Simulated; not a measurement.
# Au_Li (0) in a 54-atom cell of LiF (Fm-3m)

How does the lattice of LiF (Fm-3m) respond to Au_Li at charge 0, and which states lie at the filling edge? The model is a cell of 54 host atoms with 1 Li taken out and 1 Au put in.

Program: an electronic-structure code. Level of theory: plane-wave PAW DFT, PBEsol; relaxation and single points of a defect supercell. Results are calculated unless marked as measured.

### Step 1. The starting structure

The cell holds 54 atoms: 26 Li, 27 F and 1 Au. Cell: a = 8.499 Å, b = 8.499 Å, c = 8.499 Å, α = 60.0°, β = 60.0°, γ = 60.0°. It derives from LiF (space group Fm-3m). Nearest the centre at fractional (0.667, 0.667, 0.333): Au51 at 0.00 Å, F28 at 2.00 Å, F34 at 2.00 Å, F32 at 2.00 Å, F44 at 2.00 Å, F46 at 2.00 Å, F50 at 2.00 Å, Li13 at 2.83 Å.

As a file:

```xyz
54
Lattice="0.0000 6.0099 6.0099 6.0099 0.0000 6.0099 6.0099 6.0099 0.0000" Properties=species:S:1:pos:R:3 pbc="T T T"
Li    0.0000    0.0000    0.0000
F     2.0033    2.0033    2.0033
Li    2.0033    2.0033    0.0000
F     4.0066    4.0066    2.0033
Li    4.0066    4.0066    0.0000
F     6.0099    6.0099    2.0033
Li    2.0033    0.0000    2.0033
F     4.0066    2.0033    4.0066
Li    4.0066    2.0033    2.0033
F     6.0099    4.0066    4.0066
Li    6.0099    4.0066    2.0033
F     8.0132    6.0099    4.0066
Li    4.0066    0.0000    4.0066
F     6.0099    2.0033    6.0099
Li    6.0099    2.0033    4.0066
F     8.0132    4.0066    6.0099
Li    8.0132    4.0066    4.0066
F    10.0165    6.0099    6.0099
Li    0.0000    2.0033    2.0033
F     2.0033    4.0066    4.0066
Li    2.0033    4.0066    2.0033
F     4.0066    6.0099    4.0066
Li    4.0066    6.0099    2.0033
F     6.0099    8.0132    4.0066
Li    2.0033    2.0033    4.0066
F     4.0066    4.0066    6.0099
Li    4.0066    4.0066    4.0066
F     6.0099    6.0099    6.0099
Li    6.0099    6.0099    4.0066
F     8.0132    8.0132    6.0099
Li    4.0066    2.0033    6.0099
F     6.0099    4.0066    8.0132
Li    6.0099    4.0066    6.0099
F     8.0132    6.0099    8.0132
Li    8.0132    6.0099    6.0099
F    10.0165    8.0132    8.0132
Li    0.0000    4.0066    4.0066
F     2.0033    6.0099    6.0099
Li    2.0033    6.0099    4.0066
F     4.0066    8.0132    6.0099
Li    4.0066    8.0132    4.0066
F     6.0099   10.0165    6.0099
Li    2.0033    4.0066    6.0099
F     4.0066    6.0099    8.0132
Li    4.0066    6.0099    6.0099
F     6.0099    8.0132    8.0132
Li    6.0099    8.0132    6.0099
F     8.0132   10.0165    8.0132
Li    4.0066    4.0066    8.0132
F     6.0099    6.0099   10.0165
Au    6.0099    6.0099    8.0132
F     8.0132    8.0132   10.0165
Li    8.0132    8.0132    8.0132
F    10.0165   10.0165   10.0165
```

The host's dielectric constants go in as inputs: 2.09 for the electrons alone, 9.46 with the ions, from a response run on this crystal (DFPT, PBEsol) at that run's own cell.

The cell's shortest repeat is 8.5 Å.

### Step 2. Relaxation, PBEsol

Each atom starts 0.05 Å or so off its site in a random direction: a symmetric start keeps its symmetry, and would miss off-centre moves and Jahn–Teller distortions. Forces are taken at one point at (¼, ¼, ¼).

q0.relax/input.yaml

```yaml
crystal:
  lattice:
    - [0.0, 2.00329385, 2.00329385]
    - [2.00329385, 0.0, 2.00329385]
    - [2.00329385, 2.00329385, 0.0]
  atoms:
    - { symbol: Li, position: [0.0, 0.0, 0.0] }
    - { symbol: F, position: [0.5, 0.5, 0.5] }
  supercell: [3, 3, 3]
  defects: [{ substitution: { at: 50, symbol: Au } }]
basis:
  ecutwfc: 420
  xc_grid: 2
hamiltonian:
  xc: pbesol
  pseudopotentials: { kind: paw, paw: { folder: soft_1 }, xc_functional: pbe }
kpoints:
  mp_grid: { grid: [1, 1, 1], shift: [0.25, 0.25, 0.25] }
scf:
  occupations: { method: fixed }
  max_iter: 60
output:
  forces: true
  charged_corrections: { epsilon: 2.09, static_epsilon: 9.46 }
relax:
  f_tol: 0.02
  max_steps: 80
  random_displacement: { amplitude: 0.05, seed: 8041 }
checkpoint:
  write: "../q0.relax.run"
  compress: false
  write_wavefunctions: true
  write_every: 100000
```

Run with:

```console
$ dft run input.yaml --threads 4 --pin off --max-ram 7536MiB --backend cpu --events-out ev --progress --plain --runs-dir out
```

Numbers of over 12 decimals in the logs are rounded to 6 here.

Log:

```text
[... repeated set-up lines and file paths are left out, and long positions are rounded to six places ...]
Engine: dft, aarch64-unknown-linux-gnu
Pseudopotentials: kind: paw
Pseudopotential: Li, paw, valence charge 3, recommended cutoff 420 eV (normal), soft_1/Li.paw
Pseudopotential: F, paw, valence charge 7, recommended cutoff 420 eV (normal), soft_1/F.paw
Pseudopotential: Au, paw, valence charge 19, recommended cutoff 420 eV (normal), soft_1/Au.paw
Functional definition: PBEsol
  exchange = pbesol_x
  correlation = pbesol_c
Crystal: 54 atoms, lattice volume = 434.138 Å³
Basis set: ecut = 420 eV, 8441 PW (Γ), exchange–correlation on 120×120×120 points (8 copies of the dense FFT grid, shifted against one another)
Bands: 197, of which v1, the nominal top of the filled ones, is band 143 counted from 1 (142 counted from 0)
Symmetry: 1 space group operations
k-points: 1
Non-local potential: Li, projectors of the file, l = 0: 3, l = 1: 2, l = 2: 1
Non-local potential: F, projectors of the file, l = 0: 2, l = 1: 2, l = 2: 1
Non-local potential: Au, projectors of the file, l = 0: 3, l = 1: 2, l = 2: 2, l = 3: 1
PAW form: soft (Blöchl's): semilocal exchange-correlation on the pseudo side does not see the compensation charge
PAW frozen core: F, regenerated for the run's functional, and the local potential with it (the file was generated under x = pbe(κ = 0.804, μ = 0.219515), c = pbe(β = 0.066725))
PAW frozen core: Au, regenerated for the run's functional, and the local potential with it (the file was generated under x = pbe(κ = 0.804, μ = 0.219515), c = pbe(β = 0.066725))
PAW one-centre angular grid: Li, 110 points (default); XC on 64 Gauss nodes
PAW one-centre angular grid: F, 110 points (default); XC on 64 Gauss nodes
PAW one-centre angular grid: Au, 590 points (default); XC on 64 Gauss nodes
Initial density: superposition of atomic densities (chi_scale 0.1, normalization cell, long waves kept (reshape's long-wave potential 0.16 eV rms))
Initial wavefunctions: pseudopotential atomic-orbital guess
Functional: x = pbesol(κ = 0.804, μ = 0.123457), c = pbesol(β = 0.046)
SCF iter   1: F=—  HF=-39974.013167 eV  |F-HF|=—  |Δ(HF+E_count)|=         —  Δρ=8.65e-2  dr2=2.81e1  ethr=3.10e-3  ⟨swp⟩=5.0  Hψ=592  notcnv=0  defer=45
preconditioner: auto → Resta (q_TF=auto, 2.545 Å⁻¹)  ε∞=2.9  [insulator: Δε(μ)=5.025 eV  Ē_g=19.428 eV  n_scr=112 (ndim 8)  ℏωp=26.8 eV  f_vac=0.000  ε∞_Penn≈2.9]
SCF iter   2: F=—  HF=-39968.275887 eV  |F-HF|=—  |Δ(HF+E_count)|=    5.74e0  Δρ=3.52e-2  dr2=3.44e0  ethr=3.10e-3  ⟨swp⟩=3.0  Hψ=364  notcnv=0  defer=46
SCF iter   3: F=—  HF=-39968.712212 eV  |F-HF|=—  |Δ(HF+E_count)|=   4.36e-1  Δρ=1.45e-2  dr2=5.75e-1  ethr=1.20e-3  ⟨swp⟩=3.0  Hψ=350  notcnv=0  defer=52
SCF iter   4: F=—  HF=-39968.842766 eV  |F-HF|=—  |Δ(HF+E_count)|=   1.31e-1  Δρ=5.25e-3  dr2=8.72e-2  ethr=2.01e-4  ⟨swp⟩=2.0  Hψ=350  notcnv=0  defer=52
SCF iter   5: F=—  HF=-39968.845521 eV  |F-HF|=—  |Δ(HF+E_count)|=   2.76e-3  Δρ=1.02e-3  dr2=2.55e-3  ethr=3.05e-5  ⟨swp⟩=2.0  Hψ=240  notcnv=0  defer=52
SCF iter   6: F=—  HF=-39968.849263 eV  |F-HF|=—  |Δ(HF+E_count)|=   3.74e-3  Δρ=4.54e-4  dr2=5.11e-4  ethr=8.91e-7  ⟨swp⟩=2.0  Hψ=297  notcnv=0  defer=52
SCF iter   7: F=—  HF=-39968.849173 eV  |F-HF|=—  |Δ(HF+E_count)|=   8.99e-5  Δρ=1.16e-4  dr2=3.71e-5  ethr=1.79e-7  ⟨swp⟩=3.0  Hψ=259  notcnv=0  defer=52
SCF iter   8: F=-39968.849182 eV  HF=-39968.849183 eV  |F-HF|=3.32e-7  |Δ(HF+E_count)|=   9.40e-6  Δρ=3.03e-5  dr2=3.25e-6  ethr=3.50e-9  ⟨swp⟩=4.0  Hψ=489  notcnv=0
SCF 1 converged in 8 iterations: F = -39968.849182 eV  dr2 = 3.25e-6
  greatest PAW one-centre occupation: 1.001 electrons in one spin orbital (limit 2), on the Au atom at site 50 (counted from 0), in its partial waves of l = 1
relax step   1: F+E_penalty+E_count = -39968.84918236 eV  Δ(F+E_penalty+E_count) = +0.000e0 eV  max|allowed force component| = 7.541e0 eV/Å  Δτ_max = 0.0000 Å  (8 SCF iters, dr2 threshold 1.00e-5 eV, accepted)
[... the SCF cycles and remarks between the steps are left out from here to the last step ...]
relax step   2: F+E_penalty+E_count = -39973.80127896 eV  Δ(F+E_penalty+E_count) = -4.952e0 eV  max|allowed force component| = 2.102e0 eV/Å  Δτ_max = 0.1943 Å  (6 SCF iters, dr2 threshold 1.00e-4 eV, accepted)
relax step   3: F+E_penalty+E_count = -39974.52587073 eV  Δ(F+E_penalty+E_count) = -7.246e-1 eV  max|allowed force component| = 1.792e-1 eV/Å  Δτ_max = 0.1397 Å  (6 SCF iters, dr2 threshold 1.00e-4 eV, accepted)
relax step   4: F+E_penalty+E_count = -39974.41833814 eV  Δ(F+E_penalty+E_count) = +1.075e-1 eV  max|allowed force component| = 3.840e-1 eV/Å  Δτ_max = 0.2000 Å  (7 SCF iters, dr2 threshold 2.01e-6 eV, rejected (line search))
relax step   5: F+E_penalty+E_count = -39974.55786413 eV  Δ(F+E_penalty+E_count) = -3.199e-2 eV  max|allowed force component| = 7.274e-2 eV/Å  Δτ_max = 0.0306 Å  (8 SCF iters, accepted)
SCF iter   1: F=—  HF=-39974.561082 eV  |F-HF|=—  |Δ(HF+E_count)|=         —  Δρ=1.31e-3  dr2=4.69e-3  ethr=8.70e-6  ⟨swp⟩=5.0  Hψ=368  notcnv=0  defer=52
SCF iter   2: F=—  HF=-39974.560422 eV  |F-HF|=—  |Δ(HF+E_count)|=   6.60e-4  Δρ=5.95e-4  dr2=7.54e-4  ethr=1.64e-6  ⟨swp⟩=2.0  Hψ=348  notcnv=0  defer=52
SCF iter   3: F=—  HF=-39974.560546 eV  |F-HF|=—  |Δ(HF+E_count)|=   1.24e-4  Δρ=1.46e-4  dr2=6.14e-5  ethr=2.64e-7  ⟨swp⟩=2.0  Hψ=296  notcnv=0  defer=45
SCF iter   4: F=—  HF=-39974.560873 eV  |F-HF|=—  |Δ(HF+E_count)|=   3.27e-4  Δρ=8.42e-5  dr2=1.84e-5  ethr=2.15e-8  ⟨swp⟩=2.0  Hψ=265  notcnv=0  defer=45
SCF iter   5: F=—  HF=-39974.560870 eV  |F-HF|=—  |Δ(HF+E_count)|=   3.24e-6  Δρ=1.48e-5  dr2=6.18e-7  ethr=6.43e-9  ⟨swp⟩=2.0  Hψ=264  notcnv=0  defer=45
SCF iter   6: F=—  HF=-39974.560870 eV  |F-HF|=—  |Δ(HF+E_count)|=   2.35e-7  Δρ=9.62e-6  dr2=2.62e-7  ethr=3.50e-11  ⟨swp⟩=4.0  Hψ=492  notcnv=0
SCF iter   7: F=-39974.560870 eV  HF=-39974.560870 eV  |F-HF|=1.58e-9  |Δ(HF+E_count)|=   2.11e-8  Δρ=1.82e-6  dr2=9.73e-9  ethr=3.50e-11  ⟨swp⟩=2.0  Hψ=609  notcnv=0
SCF 6 converged in 7 iterations: F = -39974.560870 eV  dr2 = 9.73e-9
relax step   6: F+E_penalty+E_count = -39974.56087038 eV  Δ(F+E_penalty+E_count) = -3.006e-3 eV  max|allowed force component| = 5.669e-3 eV/Å  Δτ_max = 0.0106 Å  (7 SCF iters, accepted)
NSCF: frozen V_eff on 1 k-points
the band table was solved once a step of the walk had ended and its energy, with any forces and stress, was formed, with the checks that follow a solve (931 applications of the Hamiltonian). They found nothing against the state; [...]
SCF converged after 7 iterations
Free energy (F): -39974.560870 eV
Harris-Foulkes:  -39974.560870 eV  (|F-HF|=1.58e-9)
Internal energy: -39974.560870 eV  (E = F + TS)
E sigma→0 (E₀):  -39974.560870 eV
Fermi energy:    5.284137 eV
--- Per-component energies (eV) ---
  E_band       = -3317.644221
  E_kinetic    = 6401.096817
  E_local      = -19878.148410  (includes V_loc(G=0)·N_el)
  E_nonlocal   = 1969.516417
  E_hartree    = 7118.496809
  E_xc         = -2523.419985
  E_vxc        = -3244.486233  (∫ρ·V_xc dr)
  E_paw        = -15537.929422  (= ΣΔE_a)
  E_vpaw       = -2802.642918  (= ΣTr[D̂ρ^β])
  E_aug_tail   = 0.028723  (compensation charges beyond the density's cutoff)
  E_ewald      = -17525.657298
  E_core_change = 1.455479  (= ΣΔE_core)
  E_smearing   = -0.000000  (= −TS)
  E_closure    = 0.000000  (closes the sum)
  Σ components = -39974.560870   (vs F -39974.560870, Δ=0.00e0)
--- Forces (eV/Å), atoms counted from 1 ---
  atom   1  Li    -0.00203200    -0.00122901    -0.00354629
  atom   2  F     -0.00189852    -0.00076120    -0.00051385
  [... 25 atoms left out ...]
  atom  28  F     -0.00200321    -0.00426355    -0.00279890
  [... 3 atoms left out ...]
  atom  32  F      0.00010647    -0.00278756    -0.00379212
  [... 1 atom left out ...]
  atom  34  F      0.00518009    -0.00054770    -0.00044559
  atom  35  Li     0.00016880     0.00045199     0.00100821
  [... 8 atoms left out ...]
  atom  44  F     -0.00400867    -0.00142775    -0.00148485
  [... 1 atom left out ...]
  atom  46  F      0.00001489     0.00334819     0.00036818
  atom  47  Li    -0.00063190     0.00054461     0.00077156
  [... 2 atoms left out ...]
  atom  50  F      0.00209825     0.00291780     0.00566913
  atom  51  Au     0.00042463     0.00093503    -0.00095879
  [... 1 atom left out ...]
  atom  53  Li     0.00112734     0.00048304    -0.00207147
  [... 1 atom left out ...]
  max |Σ_I F_I| component: 3.40e-5 eV/Å
--- Band table (eV) ---
  k-point 0: bands = ["-97.7136", "-49.1962", "-49.1953", "-49.1951", [... 189 left out ...] "19.2378", "19.4293", "19.4417", "19.6327"]
--- Relaxed structure (6 steps of the walk, 5 accepted, 0 SCFs on fresh bases) ---
  F+E_penalty+E_count = -39974.56087038 eV   max|allowed force component| = 5.669e-3 eV/Å
  atoms:
    - { symbol: Li, position: [0.005327, 0.005667, -0.004999] }
    - { symbol: F, position: [0.166289, 0.166626, 0.167239] }
    [... 25 atoms left out ...]
    - { symbol: F, position: [0.476032, 0.476161, 0.523182] }
    [... 3 atoms left out ...]
    - { symbol: F, position: [0.476144, 0.855698, 0.143448] }
    [... 1 atom left out ...]
    - { symbol: F, position: [0.477452, 0.856824, 0.524167] }
    - { symbol: Li, position: [0.327161, 0.666502, 0.673097] }
    [... 8 atoms left out ...]
    - { symbol: F, position: [0.855338, 0.476402, 0.143687] }
    [... 1 atom left out ...]
    - { symbol: F, position: [0.856581, 0.477654, 0.524159] }
    - { symbol: Li, position: [0.666186, 0.327493, 0.673074] }
    [... 2 atoms left out ...]
    - { symbol: F, position: [0.856447, 0.856711, 0.144939] }
    - { symbol: Au, position: [0.666025, 0.666511, 0.334059] }
    [... 1 atom left out ...]
    - { symbol: Li, position: [0.666572, 0.666779, 0.672887] }
    [... 1 atom left out ...]
```

Run time: 25 s. Hardware: 4 threads of Arm Neoverse V1, shared host; peak memory 0.85 GiB; 90 s of CPU time.

Step by step:

| step | energy less that of the first step (eV) | largest force component (eV/Å) |
| --- | --- | --- |
| 1 | 0.0000 | 7.5411 |
| 2 | -4.9521 | 2.1017 |
| 3 | -5.6767 | 0.1792 |
| 4 | -5.5692 | 0.3840 |
| 5 | -5.7087 | 0.0727 |
| 6 | -5.7117 | 0.0057 |

Relaxation step 4 was tried and not accepted.

The atoms that moved most (Å, from the sites as typed, ahead of the random displacement, the mean shift of all atoms taken out):

```csv
atom,dx,dy,dz,length
F28,-0.007,-0.006,-0.284,0.284
F32,-0.008,-0.284,-0.006,0.284
F46,0.008,0.284,0.008,0.284
F34,0.283,0.008,0.009,0.284
F44,-0.283,-0.007,-0.007,0.283
F50,0.007,0.007,0.282,0.283
Li29,0.000,-0.001,-0.070,0.070
Li19,0.000,-0.070,0.000,0.070
```

The largest force component ends at 0.0057 eV/Å, within the tolerance of 0.02 eV/Å. The energy fell by 5.71 eV, counted from the randomly displaced start.

Neighbours of Au51 at the end:

```
atom  distance (Å)
 F28         2.286
 F34         2.286
 F44         2.287
 F32         2.287
 F50         2.288
 F46         2.288
Li35         2.881
Li21         2.881
Li47         2.881
Li37         2.882
Li33         2.882
 Li9         2.882
Li45         2.882
Li13         2.883
Li49         2.883
Li53         2.883
```

(Continued in part 2 of 2.)

[Logs are printed without paths, hosts, clocks, repeated set-up lines and the standing remarks that a program may print on its own settings, such as how far it seeks lower states.]

[Hosts, paths, dates, database ids (printed as entryN), source tags and the programs' standing remarks are cut or masked in the printed files.]

[A defect's name tells the site on which it was built; relaxed atoms can leave that site.]

[For some hosts the program warned that the k-mesh of the response run may be too coarse for force constants and the static dielectric constant; such warnings are not shown here.]
